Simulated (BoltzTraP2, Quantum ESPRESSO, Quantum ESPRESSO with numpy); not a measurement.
# Carriers in BP, part 4 of 5

Aim: where do the bands of BP have their extrema, how heavy are electrons and holes, and what Seebeck coefficient follows?

Quantum ESPRESSO 7.5; DFT LDA, scalar-relativistic, plane waves, PseudoDojo norm-conserving pseudopotentials.

So far, gap on the ground-state mesh (eV): step 2 (a first look on a coarse mesh) 1.31; step 3 (ground state) 1.20.

### Step 7. Effective masses

The curvature is taken from levels at small steps around each extremum, in 13 directions and at two step lengths.

Input file bands.in:

```
&control
  verbosity = 'high'
   calculation = 'bands'
   prefix = 'x'
   outdir = './tmp'
   pseudo_dir = './pseudo'
/
&system
  nbnd = 12
   ibrav = 0
   nat = 2
   ntyp = 2
   ecutwfc = 76.0
   occupations = 'fixed'
/
&electrons
  diago_full_acc = .true.
  diago_thr_init = 1.0d-9
   conv_thr = 1.0d-12
   mixing_beta = 0.7
   electron_maxstep = 100
/
ATOMIC_SPECIES
 B      10.8100  B.upf
 P      30.9738  P.upf
CELL_PARAMETERS angstrom
     0.000000000    2.269000000    2.269000000
     2.269000000    0.000000000    2.269000000
     2.269000000    2.269000000    0.000000000
ATOMIC_POSITIONS crystal
 B      0.000000000   0.000000000   0.000000000
 P      0.750000000   0.750000000   0.750000000
K_POINTS crystal
 106
   0.000000000  0.412210547  0.412210547 1
   0.000000000  0.426655449  0.426655449 1
   0.014444903  0.412210547  0.426655449 1
   0.014444903  0.426655449  0.412210547 1
   0.010214089  0.422424635  0.432638724 1
  -0.010214089  0.422424635  0.412210547 1
   0.010214089  0.432638724  0.422424635 1
  -0.010214089  0.412210547  0.422424635 1
      [... 98 more points cut here ...]
```

The run is started by

```
> OMP_NUM_THREADS=1 mpirun -n 8 pw.x -nk 8 -in bands.in > bands.out
```

Log:

```text
[banner, memory and clock lines left out]
Program PWSCF v.7.5

     Atomic positions and unit cell read from directory:
     ./tmp/x.save/

     Message from routine setup:
     using ibrav=0 with symmetry is DISCOURAGED, use correct ibrav instead

     G-vector sticks info

     bravais-lattice index     =            0
     lattice parameter (alat)  =       6.0638  a.u.
     unit-cell volume          =     157.6631 (a.u.)^3
     number of atoms/cell      =            2
     number of atomic types    =            2
     number of electrons       =         8.00
     number of Kohn-Sham states=           12
     kinetic-energy cutoff     =      76.0000  Ry
     charge density cutoff     =     304.0000  Ry
     Exchange-correlation= SLA  PW   NOGX NOGC
                           (   1   4   0   0   0   0   0)

     celldm(1)=   6.063849  celldm(2)=   0.000000  celldm(3)=   0.000000
     celldm(4)=   0.000000  celldm(5)=   0.000000  celldm(6)=   0.000000

     crystal axes: (cart. coord. in units of alat)
               a(1) = (   0.000000   0.707107   0.707107 )
               a(2) = (   0.707107   0.000000   0.707107 )
               a(3) = (   0.707107   0.707107   0.000000 )

     reciprocal axes: (cart. coord. in units 2 pi/alat)
               b(1) = ( -0.707107  0.707107  0.707107 )
               b(2) = (  0.707107 -0.707107  0.707107 )
               b(3) = (  0.707107  0.707107 -0.707107 )

     PseudoPot. # 1 for B  read from file:
     ./pseudo/B.upf
     Pseudo is Norm-conserving + core correction, Zval =  3.0
     Using radial grid of 1498 points,  4 beta functions with:
                l(1) =   0
                l(2) =   0
                l(3) =   1
                l(4) =   1

     PseudoPot. # 2 for P  read from file:
     ./pseudo/P.upf
     Pseudo is Norm-conserving + core correction, Zval =  5.0
     Using radial grid of 1298 points,  6 beta functions with:
                l(1) =   0
                l(2) =   0
                l(3) =   1
                l(4) =   1
                l(5) =   2
                l(6) =   2

     atomic species   valence    mass     pseudopotential
     B                 3.00    10.81000     B ( 1.00)
     P                 5.00    30.97380     P ( 1.00)

     24 Sym. Ops. (no inversion) found

   Cartesian axes

     site n.     atom                  positions (alat units)
         1        B      tau(   1) = (   0.0000000   0.0000000   0.0000000  )
         2        P      tau(   2) = (   1.0606602   1.0606602   1.0606602  )

   Crystallographic axes

     site n.     atom                  positions (cryst. coord.)
         1        B      tau(   1) = (  0.0000000  0.0000000  0.0000000  )
         2        P      tau(   2) = (  0.7500000  0.7500000  0.7500000  )

     number of k points=   106
                       cart. coord. in units 2pi/alat
        k(    1) = (   0.5829537   0.0000000  -0.0000000), wk =   0.0188679
        k(    2) = (   0.6033819  -0.0000000   0.0000000), wk =   0.0188679
        k(    3) = (   0.5829537   0.0204282   0.0000000), wk =   0.0188679
        k(    4) = (   0.5829537   0.0000000   0.0204282), wk =   0.0188679
        k(    5) = (   0.5973986   0.0144449  -0.0000000), wk =   0.0188679
        k(    6) = (   0.5973986  -0.0144449  -0.0000000), wk =   0.0188679
        [...]

                       cryst. coord.
        k(    1) = (  -0.0000000   0.4122105   0.4122105), wk =   0.0188679
        k(    2) = (   0.0000000   0.4266554   0.4266554), wk =   0.0188679
        k(    3) = (   0.0144449   0.4122105   0.4266554), wk =   0.0188679
        k(    4) = (   0.0144449   0.4266554   0.4122105), wk =   0.0188679
        k(    5) = (   0.0102141   0.4224246   0.4326387), wk =   0.0188679
        k(    6) = (  -0.0102141   0.4224246   0.4122105), wk =   0.0188679
        [...]

     Dense  grid:    14163 G-vectors     FFT dimensions: (  36,  36,  36)

     Dynamical RAM for                 wfc:       0.32 MB

     Dynamical RAM for     wfc (w. buffer):       0.32 MB

     Dynamical RAM for           str. fact:       0.43 MB

     Dynamical RAM for           local pot:       0.00 MB

     Dynamical RAM for          nlocal pot:       0.70 MB

     Dynamical RAM for                qrad:       2.80 MB

     Dynamical RAM for          rho,v,vnew:       1.72 MB

     Dynamical RAM for           G-vectors:       0.92 MB

     Dynamical RAM for          h,s,v(r/c):       0.03 MB

     Dynamical RAM for          <psi|beta>:       0.00 MB

     Dynamical RAM for                 psi:       0.65 MB

     Dynamical RAM for                hpsi:       0.65 MB

     Dynamical RAM for      wfcinit/wfcrot:       0.65 MB

     The potential is recalculated from file :
     ./tmp/x.save/charge-density

     Starting wfcs are    8 randomized atomic wfcs +    4 random wfcs

     Band Structure Calculation
     Davidson diagonalization with overlap

     Computing kpt #:     1  of    14 on this pool

     Computing kpt #:     2  of    14 on this pool

     Computing kpt #:     3  of    14 on this pool

     Computing kpt #:     4  of    14 on this pool

     Computing kpt #:     5  of    14 on this pool

     Computing kpt #:     6  of    14 on this pool

     Computing kpt #:     7  of    14 on this pool

     Computing kpt #:     8  of    14 on this pool

     Computing kpt #:     9  of    14 on this pool

     Computing kpt #:    10  of    14 on this pool

     Computing kpt #:    11  of    14 on this pool

     Computing kpt #:    12  of    14 on this pool

     Computing kpt #:    13  of    14 on this pool

     Computing kpt #:    14  of    14 on this pool

     ethr =  1.00E-09,  avg # of iterations = 55.2

     End of band structure calculation

          k = 0.5830 0.0000-0.0000 (  1748 PWs)   bands (ev):

    -2.5509   1.7441   5.0932   5.0932  10.2197  11.1774  20.0960  20.0960
    23.5396  24.8439  27.0048  27.7349

          k = 0.6034-0.0000 0.0000 (  1748 PWs)   bands (ev):

    -2.3209   1.4527   5.0407   5.0407  10.2246  11.0297  20.3321  20.3321
    23.6715  25.0168  27.1119  27.4915

          k = 0.5830 0.0204 0.0000 (  1749 PWs)   bands (ev):

    -2.5474   1.7440   5.0757   5.0836  10.2467  11.2013  20.0538  20.0957
    23.5279  24.8351  26.9154  27.7596

          k = 0.5830 0.0000 0.0204 (  1749 PWs)   bands (ev):

    -2.5474   1.7440   5.0757   5.0836  10.2467  11.2013  20.0538  20.0957
    23.5279  24.8351  26.9154  27.7596

     [... levels at further points cut ...]
          k = 0.0088-0.0088-0.0088 (  1807 PWs)   bands (ev):

    -6.3724   8.9964   9.0168   9.0168  12.4163  12.4163  12.4207  16.3715
    20.3029  21.0880  21.0880  24.5732

     XML data file, pseudopotentials, collected wavefunctions
```

It took 6.2 s on 8 MPI ranks of Arm Neoverse V1, shared host; peak memory 0.09 GiB.

Numbers from this step:

```
gap                             : 1.198 eV
least direct gap at the extrema : 3.387 eV
```

Principal masses from central differences at 0.008 and 0.03 1/Å; none where several bands meet, where no mass tensor could be fitted or where the gap at the point is too small for a parabola; 0.04 and 0.08 1/Å away from Γ, where the plane-wave count jumps with k. Band extrema:

| band | point | k1 | k2 | k3 | valleys in the zone | degeneracy | E - E_VBM (eV) | direct gap there (eV) | m1 (m_e) | m2 (m_e) | m3 (m_e) | DOS mass of one valley (m_e) | conductivity mass (m_e) | non-parabolicity (1/eV) |
| --- | --- | --- | --- | --- | --- | --- | --- | --- | --- | --- | --- | --- | --- | --- |
| conduction | Γ-X 0.82 | 0 | 0.4122 | 0.4122 | 6 | 1 | 1.198 | 5.126 | 0.228 | 0.228 | 1.2 | 0.397 | 0.312 | - |
| valence | Γ | 0 | 0 | 0 | 1 | 3 | 0 | 3.387 | - | - | - | - | - | - |

Cartesian directions of the cell. Directional masses, by row:

| band | point | branch from the edge | offset from the edge (eV) | m along 100 (m_e) | m along 010 (m_e) | m along 001 (m_e) | m along 110 (m_e) | m along 101 (m_e) | m along 011 (m_e) | m along 111 (m_e) |
| --- | --- | --- | --- | --- | --- | --- | --- | --- | --- | --- |
| conduction | Γ-X 0.82 | 1 | 0 | 1.23 | 0.226 | 0.226 | 0.381 | 0.381 | 0.23 | 0.313 |
| valence | Γ | 1 | 0 | 0.345 | 0.345 | 0.345 | 2.52 | 2.52 | 2.52 | 0.642 |
| valence | Γ | 2 | 0 | 0.257 | 0.257 | 0.257 | 0.257 | 0.257 | 0.257 | 0.642 |
| valence | Γ | 3 | 0 | 0.257 | 0.257 | 0.257 | 0.156 | 0.156 | 0.156 | 0.132 |

Band alignment, in eV, zero at the valence-band maximum:

|  | energy (eV) |
| --- | --- |
| conduction Γ-X 0.82 | 1.20 |
| valence Γ | 0.00 |
| valence Γ | 0.00 |
| valence Γ | 0.00 |

The refined gap is 1.198 eV, 4 meV under the value on the ground-state mesh, which misses an extremum. The valence top is threefold here, which spin–orbit coupling would split.

### Step 8. Boltzmann transport at constant relaxation time

The bands are interpolated by star functions and summed on a fine mesh. With rigid bands and one relaxation time τ, the Seebeck coefficient is free of τ and the conductivities scale with it.

This step: DFT LDA, scalar-relativistic, plane waves, PseudoDojo norm-conserving pseudopotentials (Quantum ESPRESSO with numpy post-processing).

Numbers from this step:

```
hole density-of-states mass at 300 K     : 1.05 m_e, all valleys
electron density-of-states mass at 300 K : 1.31 m_e, all valleys; rough where light
gap used                                 : 1.198 eV
```

Rigid bands, constant relaxation time; rows that the mesh does not resolve are left out; x, y and z agree. Transport, by row, the first 40 of 48 rows:

| T (K) | doping (cm^-3, + holes) | mu - E_VBM (eV) | S x (uV/K) | sigma/tau x (1/(Ω m s)) | kappa_e/tau x (W/(m K s)) | S² sigma/tau x (W/(m K² s)) | R_H, B along z (cm³/C) | Lorenz number (1e-8 V²/K²) | conductivity mass (m_e) | minority/majority carriers | mean S with tau ~ 1/DOS (uV/K) |
| --- | --- | --- | --- | --- | --- | --- | --- | --- | --- | --- | --- |
| 300 | -1.00e21 | 1.44 | -42.3 | 6.77e19 | 4.83e14 | 1.21e11 | -0.00439 | 2.38 | 0.416 | 1.70e-26 | -22.2 |
| 300 | -3.00e20 | 1.309 | -87 | 2.33e19 | 1.50e14 | 1.77e11 | -0.0171 | 2.15 | 0.362 | 9.10e-24 | -54 |
| 300 | -1.00e20 | 1.244 | -152.6 | 8.24e18 | 4.93e13 | 1.92e11 | -0.0529 | 1.99 | 0.342 | 3.40e-22 | -109 |
| 300 | -3.00e19 | 1.198 | -242.8 | 2.53e18 | 1.44e13 | 1.49e11 | -0.178 | 1.9 | 0.334 | 6.60e-21 | -192.5 |
| 300 | -1.00e19 | 1.165 | -332.9 | 8.49e17 | 4.75e12 | 9.41e10 | -0.535 | 1.87 | 0.332 | 7.10e-20 | -279.9 |
| 300 | -3.00e18 | 1.133 | -435 | 2.55e17 | 1.42e12 | 4.83e10 | -1.78 | 1.85 | 0.331 | 8.40e-19 | -380.9 |
| 300 | -1.00e18 | 1.104 | -529.2 | 8.52e16 | 4.73e11 | 2.39e10 | -5.36 | 1.85 | 0.331 | 7.70e-18 | -474.7 |
| 300 | -1.00e17 | 1.044 | -727.4 | 8.52e15 | 4.73e10 | 4.51e9 | -53.6 | 1.85 | 0.331 | 7.70e-16 | -672.8 |
| 300 | 1.00e17 | 0.1446 | 728.3 | 8.28e15 | 4.85e10 | 4.39e9 | 59.1 | 1.95 | 0.34 | 7.70e-16 | 638.4 |
| 300 | 1.00e18 | 0.0848 | 530.2 | 8.28e16 | 4.85e11 | 2.33e10 | 5.91 | 1.95 | 0.34 | 7.60e-18 | 440.7 |
| 300 | 3.00e18 | 0.0559 | 436.4 | 2.48e17 | 1.45e12 | 4.73e10 | 1.97 | 1.94 | 0.34 | 8.30e-19 | 347.7 |
| 300 | 1.00e19 | 0.023 | 335.3 | 8.29e17 | 4.78e12 | 9.32e10 | 0.586 | 1.92 | 0.34 | 7.00e-20 | 249.8 |
| 300 | 3.00e19 | -0.0101 | 247 | 2.48e18 | 1.40e13 | 1.51e11 | 0.192 | 1.88 | 0.341 | 6.50e-21 | 172.4 |
| 300 | 1.00e20 | -0.0551 | 156.1 | 8.14e18 | 4.53e13 | 1.98e11 | 0.0554 | 1.86 | 0.346 | 3.40e-22 | 115.6 |
| 300 | 3.00e20 | -0.121 | 81.2 | 2.34e19 | 1.46e14 | 1.54e11 | 0.0168 | 2.09 | 0.362 | 8.90e-24 | 63 |
| 300 | 1.00e21 | -0.2734 | 37.3 | 6.98e19 | 4.97e14 | 9.70e10 | 0.00452 | 2.37 | 0.404 | 7.30e-27 | 19.1 |
| 600 | -1.00e21 | 1.431 | -84.8 | 6.71e19 | 9.15e14 | 4.82e11 | -0.00423 | 2.27 | 0.42 | 9.10e-14 | -49.7 |
| 600 | -3.00e20 | 1.288 | -152.1 | 2.22e19 | 2.67e14 | 5.13e11 | -0.0164 | 2 | 0.381 | 4.80e-12 | -107.1 |
| 600 | -1.00e20 | 1.204 | -233.5 | 7.70e18 | 8.71e13 | 4.20e11 | -0.0508 | 1.89 | 0.366 | 7.20e-11 | -182.7 |
| 600 | -3.00e19 | 1.132 | -332.1 | 2.34e18 | 2.59e13 | 2.59e11 | -0.171 | 1.84 | 0.361 | 9.70e-10 | -278.5 |
| 600 | -1.00e19 | 1.073 | -425.2 | 7.85e17 | 8.60e12 | 1.42e11 | -0.515 | 1.82 | 0.359 | 9.20e-9 | -370.7 |
| 600 | -3.00e18 | 1.009 | -528.4 | 2.36e17 | 2.58e12 | 6.59e10 | -1.72 | 1.82 | 0.358 | 1.00e-7 | -473.5 |
| 600 | -1.00e18 | 0.9523 | -622.9 | 7.87e16 | 8.58e11 | 3.05e10 | -5.16 | 1.82 | 0.358 | 9.50e-7 | -567.9 |
| 600 | -1.00e17 | 0.8331 | -821 | 7.87e15 | 8.85e10 | 5.31e9 | -51.6 | 1.87 | 0.358 | 9.50e-5 | -766 |
| 600 | 1.00e17 | 0.3543 | 815.9 | 7.88e15 | 8.28e10 | 5.24e9 | 53.4 | 1.75 | 0.358 | 9.50e-5 | 759.6 |
| 600 | 1.00e18 | 0.2351 | 617.7 | 7.87e16 | 8.02e11 | 3.00e10 | 5.34 | 1.7 | 0.358 | 9.50e-7 | 561.6 |
| 600 | 3.00e18 | 0.178 | 523.2 | 2.36e17 | 2.41e12 | 6.46e10 | 1.78 | 1.7 | 0.358 | 1.00e-7 | 467.5 |
| 600 | 1.00e19 | 0.1146 | 419.9 | 7.86e17 | 8.03e12 | 1.39e11 | 0.533 | 1.7 | 0.358 | 9.20e-9 | 365.5 |
| 600 | 3.00e19 | 0.0548 | 326.4 | 2.35e18 | 2.42e13 | 2.51e11 | 0.176 | 1.71 | 0.36 | 9.70e-10 | 275.4 |
| 600 | 1.00e20 | -0.018 | 226.4 | 7.75e18 | 8.19e13 | 3.97e11 | 0.0518 | 1.76 | 0.364 | 7.10e-11 | 184.3 |
| 600 | 3.00e20 | -0.1046 | 141.5 | 2.25e19 | 2.60e14 | 4.51e11 | 0.0164 | 1.92 | 0.375 | 4.40e-12 | 108.8 |
| 600 | 1.00e21 | -0.2654 | 72.3 | 6.89e19 | 9.22e14 | 3.61e11 | 0.00462 | 2.23 | 0.409 | 5.90e-14 | 43.9 |
| 900 | -1.00e21 | 1.413 | -122.9 | 6.63e19 | 1.32e15 | 1.00e12 | -0.00407 | 2.2 | 0.425 | 2.30e-9 | -78.2 |
| 900 | -3.00e20 | 1.252 | -201.4 | 2.12e19 | 3.84e14 | 8.62e11 | -0.0154 | 2.01 | 0.398 | 6.00e-8 | -149.6 |
| 900 | -1.00e20 | 1.146 | -287.7 | 7.28e18 | 1.26e14 | 6.02e11 | -0.0479 | 1.93 | 0.387 | 7.10e-7 | -232.7 |
| 900 | -3.00e19 | 1.045 | -388.3 | 2.20e18 | 3.77e13 | 3.33e11 | -0.161 | 1.9 | 0.383 | 8.70e-6 | -332 |
| 900 | -1.00e19 | 0.9577 | -482 | 7.38e17 | 1.27e13 | 1.71e11 | -0.486 | 1.91 | 0.382 | 8.10e-5 | -425.2 |
| 900 | -3.00e18 | 0.8636 | -583.9 | 2.22e17 | 4.33e12 | 7.56e10 | -1.62 | 2.17 | 0.381 | 9.10e-4 | -526.8 |
| 900 | -1.00e18 | 0.7787 | -665.1 | 7.50e16 | 2.96e12 | 3.32e10 | -4.71 | 4.38 | 0.379 | 0.0081 | -606.9 |
| 900 | -1.00e17 | 0.6326 | -380.8 | 1.54e16 | 8.53e12 | 2.23e9 | -10.8 | 61.7 | - | 0.35 | -302.1 |

Mean of the diagonal. Seebeck coefficient against p-type doping:

| p-type doping (cm^-3) | 300 K (μV/K) | 600 K (μV/K) | 900 K (μV/K) |
| --- | --- | --- | --- |
| 1.0e17 | 728 | 816 | 379 |
| 1.0e18 | 530 | 618 | 652 |
| 3.0e18 | 436 | 523 | 570 |
| 1.0e19 | 335 | 420 | 468 |
| 3.0e19 | 247 | 326 | 375 |
| 1.0e20 | 156 | 226 | 273 |
| 3.0e20 | 81.2 | 142 | 185 |
| 1.0e21 | 37.3 | 72.3 | 104 |

Density of states against energy, zero at the valence-band maximum; read off at these points:

| energy (eV) | density of states (states/eV/cell) |
| --- | --- |
| -1.40 | 0.481 |
| -1.20 | 0.387 |
| -1.00 | 0.369 |
| -0.80 | 0.289 |
| -0.60 | 0.203 |
| -0.40 | 0.16 |
| -0.20 | 0.1 |
| 0.00 | 0.005 |
| 0.20 | 0 |
| 0.40 | 0 |
| 0.60 | 0 |
| 0.80 | 0 |
| 1.00 | 0 |
| 1.20 | 0.0100 |
| 1.40 | 0.119 |
| 1.60 | 0.23 |
| 1.80 | 0.313 |
| 2.00 | 0.398 |
| 2.20 | 0.428 |
| 2.36 | 0.541 |
| 2.40 | 0.490 |
| 2.46 | 0.568 |
| 2.56 | 0.572 |
| 2.60 | 0.554 |
| 2.66 | 0.626 |

The hot, lightly doped rows show conduction by both carriers. Its onset is set by the gap, which a semilocal level does not get right.

Settings: bands on 24×24×24 points, 2526 star functions (5 a point), sums on 120×120×120; no shift of the gap.

The thermal density-of-states mass of electrons, 1.3 mₑ, agrees with 1.3 mₑ from the curvature and the valley count.

(Part 4 of 5 ends here.)

[Launcher and loader lines and one remark on files are left out of these logs.]

[Logs are printed without paths, hosts, clocks, repeated set-up lines and the standing remarks that a program may print on its own settings, such as how far it seeks lower states.]

[Hosts, paths, dates, database ids (printed as entryN), source tags and the programs' standing remarks are cut or masked in the printed files.]
